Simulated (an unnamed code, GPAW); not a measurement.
# SiS2 (model structure): what the settings do to the optical spectrum, part 2 of 2

How far do the settings move the optical read-outs of SiS2 (model structure)? The structure is a model built here, which may or may not match a known phase. The cell is first relaxed with the unnamed code.

GPAW 26.7.0; DFT, LDA, plane-wave PAW (GPAW data sets), scalar-relativistic, RPA, optical limit.

So far. Step 3 (Ground state): There is a gap, 1.56 eV on this mesh (points off the mesh can give less), so no carriers' term is needed. Step 6 (Broadening, 0.5 eV): The static polarisability goes from 1.92 to 1.91 Å.

## Step 8: Fewer bands

Transitions reach only as high as the empty bands summed, and the bands left out also lower the static response.

Input file df.py:

```python
from gpaw.response.df import DielectricFunction

df = DielectricFunction('full.gpw', frequencies={'type': 'nonlinear', 'domega0': 0.03, 'omega2': 8},
                        ecut=30,
                        eta=0.05,
                        nbands=20,
                        truncation='2D',
                        txt='df.txt')
for direction in ['x']:
    df.get_polarizability(xc='RPA', direction=direction, filename=f'df_{direction}.csv')
```

Launch:

```bash
$ OMP_NUM_THREADS=1 python df.py
```

Numbers of over 12 decimals in the logs are rounded to 6 here.

Log:

```text
Using integrator: PointIntegrator
NonLinearFrequencyDescriptor(from 0.000 to 27.292 eV, 378 points)
Nonperiodic BCs:  [False False  True]
Using integrator: PointIntegrator
NonLinearFrequencyDescriptor(from 0.000 to 27.292 eV, 378 points)
Nonperiodic BCs:  [False False  True]

Calculating chi0 body with:
    Ground state adapter containing:
    Number of spins: 1
    Number of kpoints: 400
    Number of irreducible kpoints: 121
    Number of completely occupied states: 8
    Number of partially occupied states: 8

    Linear response parametrization:
    q_c: [0.0, 0.0, 0.0]
[...]
Calculating chi0 optical extensions with:
    Ground state adapter containing:
    Number of spins: 1
    Number of kpoints: 400
    Number of irreducible kpoints: 121
    Number of completely occupied states: 8
    Number of partially occupied states: 8

    Linear response parametrization:
    Number of frequency points: 378
    Planewave cutoff: 30.0
    Number of bands: 20
    Number of planewaves: 89
    Broadening (eta): 0.05
Integrating chi0 head and wings.

Symmetries of q_c:
    Direct symmetries (Uq -> q): 4
    Indirect symmetries (TUq -> q): 4
In total 8 allowed symmetries.

121 groups of equivalent kpoints. 69.75% reduction.

Integral kind: spectral function wings
```

Read-outs, printed or worked out from the files:

* static polarisability along x: 1.874 Å

The runs together. Absorbance of the free sheet against photon energy; read off at these points:

```tsv
photon energy (eV)	base run (%)	fewer bands (%)
0.50	7.7e-4	7.6e-4
1.00	0.00327	0.00321
1.50	0.00832	0.00814
2.00	0.0224	0.0218
2.50	0.157	0.152
3.00	0.241	0.238
3.50	0.345	0.344
4.00	0.701	0.676
4.50	1.40	1.35
5.00	5.88	5.41
5.50	20.5	19.8
5.87	26.8	-
6.00	16.2	-
6.50	9.79	-
6.87	13.0	-
7.00	9.24	-
7.50	7.63	-
8.00	11.5	-
8.15	13.1	-
8.50	9.13	-
8.83	13.3	-
9.00	12.0	-
9.50	12.0	-
10.00	8.59	-
10.50	7.87	-
11.00	7.00	-
11.50	7.12	-
12.00	5.74	-
12.50	5.81	-
13.00	4.86	-
13.50	4.68	-
14.00	4.19	-
14.50	2.84	-
15.00	3.48	-
15.50	2.68	-
16.00	2.64	-
16.50	2.20	-
```

The static polarisability goes from 1.92 to 1.87 Å.

## Step 9: Scissors of 2 eV

A scissors shift moves all empty bands up rigidly, as a cheap stand-in for the quasiparticle correction.

df.py, as its differences from that of step 8:

```diff
@@ -5,4 +5,5 @@
                         eta=0.05,
-                        nbands=20,
+                        nbands=44,
                         truncation='2D',
+                        eshift=2,
                         txt='df.txt')
```

Launch:

```bash
$ OMP_NUM_THREADS=1 python df.py
```

Log:

```text
Using integrator: PointIntegrator
NonLinearFrequencyDescriptor(from 0.000 to 35.755 eV, 419 points)
Nonperiodic BCs:  [False False  True]
Using integrator: PointIntegrator
NonLinearFrequencyDescriptor(from 0.000 to 35.755 eV, 419 points)
Nonperiodic BCs:  [False False  True]

Calculating chi0 body with:
    Ground state adapter containing:
    Number of spins: 1
    Number of kpoints: 400
    Number of irreducible kpoints: 121
    Number of completely occupied states: 8
    Number of partially occupied states: 8

    Linear response parametrization:
    q_c: [0.0, 0.0, 0.0]
[...]
Calculating chi0 optical extensions with:
    Ground state adapter containing:
    Number of spins: 1
    Number of kpoints: 400
    Number of irreducible kpoints: 121
    Number of completely occupied states: 8
    Number of partially occupied states: 8

    Linear response parametrization:
    Number of frequency points: 419
    Planewave cutoff: 30.0
    Number of bands: 44
    Number of planewaves: 89
    Broadening (eta): 0.05
Integrating chi0 head and wings.

Symmetries of q_c:
    Direct symmetries (Uq -> q): 4
    Indirect symmetries (TUq -> q): 4
In total 8 allowed symmetries.

121 groups of equivalent kpoints. 69.75% reduction.

Integral kind: spectral function wings
```

Read-outs, printed or worked out from the files:

```
static polarisability along x : 1.506 Å
```

The absorbance of the free sheet has structure finer than the step of the table below, so its rows give means over 0.5 eV, whole bins alone (the curve runs from 0 to 16.5 eV). Peaks (eV: height): base run 5.47: 21.7, 5.87: 27.0, 6.87: 13.0, 8.15: 13.1, 8.83: 13.4; scissors of 2 eV 7.44: 26.9, 7.85: 32.4, 8.83: 16.3, 10.17: 15.8, 10.88: 15.6.

The runs together. The absorbance of the free sheet by photon energy; means over each step:

```tsv
photon energy (eV)	base run (%)	scissors of 2 eV (%)
0.5	8.4e-4	3.4e-4
1.0	0.00337	0.00133
1.5	0.00855	0.00308
2.0	0.0304	0.00579
2.5	0.127	0.00983
3.0	0.250	0.0159
3.5	0.260	0.0257
4.0	0.864	0.0659
4.5	1.58	0.233
5.0	6.20	0.418
5.5	18.1	0.412
6.0	17.9	1.28
6.5	9.90	2.26
7.0	9.69	8.38
7.5	8.65	22.9
8.0	11.7	22.3
8.5	10.00	12.7
9.0	12.0	12.2
9.5	10.9	10.8
10.0	8.61	14.3
10.5	7.87	12.2
11.0	7.18	14.4
11.5	7.33	13.1
12.0	6.40	10.3
12.5	5.91	9.41
13.0	4.90	8.53
13.5	4.69	8.71
14.0	4.11	7.57
14.5	3.04	7.00
15.0	3.42	5.78
15.5	2.82	5.52
16.0	2.52	4.84
```

The static polarisability goes from 1.92 to 1.51 Å.

## Step 10: Coarser mesh, 10×10×1

The spectrum is a sum over the zone, so the mesh is the first thing to converge.

This step: DFT, LDA, plane-wave PAW (GPAW data sets), scalar-relativistic, bands at fixed density (GPAW 26.7.0).

Input file nscf.py:

```python
from ase.dft.bandgap import bandgap
from gpaw import GPAW, FermiDirac

calc = GPAW('gs.gpw').fixed_density(kpts={'size': (10, 10, 1), 'gamma': True}, nbands=50, convergence={'bands': 44},
                                    occupations=FermiDirac(0.001), txt='nscf.txt')
print('gap (eV)', bandgap(calc, output=None)[0])
print('direct gap (eV)', bandgap(calc, direct=True, output=None)[0])
print('top band over the Fermi level (eV)', min(calc.get_eigenvalues(kpt=k)[43] for k in range(len(calc.get_ibz_k_points()))) - calc.get_fermi_level())
calc.write('full.gpw', mode='all')
```

Launch:

```bash
$ OMP_NUM_THREADS=1 python nscf.py
```

Log:

```text
Diagonalizing LCAO Hamiltonian
Converting LCAO to pw mode
convergence criteria:
- Maximum integral of absolute [eigenst]ate change: 4e-08 eV^2 / valence electron
maximum number of iterations: 150

SCF iterations
|iter     |      energy | eigst |  dens |
|iter:   1||             | +3.64 |       |
|iter:   2||             | +2.27 |       |
|iter:   3||             | +1.24 |       |
[...]
|iter:  14||             | -6.83 |       |
|iter:  15||             | -7.25 |       |
|iter:  16||             | -7.62c|       |
SCF steps: 16
  __  _  _
 | _ |_)|_||  |
 |__||  | ||/\| - 26.7.0

Versions:
  Python: 3.12.14
  ASE:    3.29.0
  Numpy:  2.5.5
  Scipy:  1.18.1
  Libxc:  7.0.0

Input parameters:
  mode=PW(ecut=450.000000),
  convergence={'bands': 44},
  gpts=array([18, 18, 96]),
  kpts=MonkhorstPack(size=(10, 10, 1), gamma=True),
  maxiter=150,
  nbands=50,
  occupations=Occupations(name='fermi-dirac', width=0.001, fixmagmom=False),
  parallel={},
  xc=XC(name='LDA')

--- standard output ---
gap (eV) 1.521483
direct gap (eV) 2.107135
top band over the Fermi level (eV) 16.654639
```

## Step 11: Dielectric function on the coarser mesh, 10×10×1

A change of the response mesh tests the sum over the zone.

This step: DFT, LDA, plane-wave PAW (GPAW data sets), scalar-relativistic, RPA, optical limit (GPAW 26.7.0).

df.py, as its differences from that of step 9:

```diff
@@ -7,3 +7,2 @@
                         truncation='2D',
-                        eshift=2,
                         txt='df.txt')
```

Launch:

```bash
$ OMP_NUM_THREADS=1 python df.py
```

Log:

```text
Using integrator: PointIntegrator
NonLinearFrequencyDescriptor(from 0.000 to 35.755 eV, 419 points)
Nonperiodic BCs:  [False False  True]
Using integrator: PointIntegrator
NonLinearFrequencyDescriptor(from 0.000 to 35.755 eV, 419 points)
Nonperiodic BCs:  [False False  True]

Calculating chi0 body with:
    Ground state adapter containing:
    Number of spins: 1
    Number of kpoints: 100
    Number of irreducible kpoints: 36
    Number of completely occupied states: 8
    Number of partially occupied states: 8

    Linear response parametrization:
    q_c: [0.0, 0.0, 0.0]
[...]
Calculating chi0 optical extensions with:
    Ground state adapter containing:
    Number of spins: 1
    Number of kpoints: 100
    Number of irreducible kpoints: 36
    Number of completely occupied states: 8
    Number of partially occupied states: 8

    Linear response parametrization:
    Number of frequency points: 419
    Planewave cutoff: 30.0
    Number of bands: 44
    Number of planewaves: 89
    Broadening (eta): 0.05
Integrating chi0 head and wings.

Symmetries of q_c:
    Direct symmetries (Uq -> q): 4
    Indirect symmetries (TUq -> q): 4
In total 8 allowed symmetries.

36 groups of equivalent kpoints. 64.0% reduction.

Integral kind: spectral function wings
```

This step gave:

- static polarisability along x: 1.932 Å

The sum runs over mesh points 0.19 Å⁻¹ apart with no interpolation, so peaks are partly noise of the mesh and static values carry its error.

The absorbance of the free sheet has structure finer than the step of the table below, so its rows give means over 0.5 eV, whole bins alone (the curve runs from 0 to 16.5 eV). Peaks (eV: height): base run 5.47: 21.7, 5.87: 27.0, 6.87: 13.0, 8.15: 13.1, 8.83: 13.4; dielectric function on the coarser mesh, 10×10×1 5.42: 27.3, 6.87: 21.0, 7.91: 12.3, 9.02: 14.6, 9.55: 13.9, 11.33: 10.7.

The runs together. The absorbance of the free sheet by photon energy; means over each step:

```tsv
photon energy (eV)	base run (%)	dielectric function on the coarser mesh, 10×10×1 (%)
0.5	8.4e-4	8.7e-4
1.0	0.00337	0.00351
1.5	0.00855	0.00915
2.0	0.0304	0.0384
2.5	0.127	0.195
3.0	0.250	0.174
3.5	0.260	0.306
4.0	0.864	0.780
4.5	1.58	1.59
5.0	6.20	7.02
5.5	18.1	20.2
6.0	17.9	11.6
6.5	9.90	11.1
7.0	9.69	13.2
7.5	8.65	9.02
8.0	11.7	10.6
8.5	10.00	8.89
9.0	12.0	12.3
9.5	10.9	12.0
10.0	8.61	8.22
10.5	7.87	6.53
11.0	7.18	6.98
11.5	7.33	9.28
12.0	6.40	6.02
12.5	5.91	5.37
13.0	4.90	4.63
13.5	4.69	4.67
14.0	4.11	3.96
14.5	3.04	3.37
15.0	3.42	3.45
15.5	2.82	2.85
16.0	2.52	2.51
```

The static polarisability goes from 1.92 to 1.93 Å.

## Step 12: Result

Missteps, static runs and runs along another axis are left out of this table.

Results by setting:

```tsv
no.	run	static polarisability along x (Å)
1	dielectric function, RPA	1.921
2	broadening, 0.5 eV	1.909
3	fewer bands	1.874
4	scissors of 2 eV	1.506
5	dielectric function on the coarser mesh, 10×10×1	1.932
```

## Step 13: Summary of results

| Item | Value |
| --- | --- |
| static polarisability along x | 1.92 Å |

In words: The static polarisability, missteps apart, moves most in “scissors of 2 eV” (-22 %) and “fewer bands” (-2 %). It changes by under 1 % in “broadening, 0.5 eV” and “dielectric function on the coarser mesh, 10×10×1”. On the mesh the gap is 1.52 eV and the least direct gap 2.11 eV, so on this mesh the band edges lie at different points. Across the runs of step 12 the static polarisability along x runs from 1.51 Å (scissors of 2 eV) to 1.93 Å (dielectric function on the coarser mesh, 10×10×1). Excitons and phonon-assisted transitions are missing; LDA gaps are as a rule too small, which pulls the onset down and the polarisability up. The curves end at 17 eV, about where the summed bands run out. GPAW gives the polarisability directly, with the Coulomb interaction cut off across the sheet. In the base run the sum runs over mesh points 0.09 Å⁻¹ apart with no interpolation, so peaks are partly noise of the mesh and static values carry its error.

[Machine, clock and banner lines and Python warnings are left out of the logs.]

[Logs are printed without paths, hosts, clocks, repeated set-up lines and the standing remarks that a program may print on its own settings, such as how far it seeks lower states.]

[Hosts, paths, dates, database ids (printed as entryN), source tags and the programs' standing remarks are cut or masked in the printed files.]
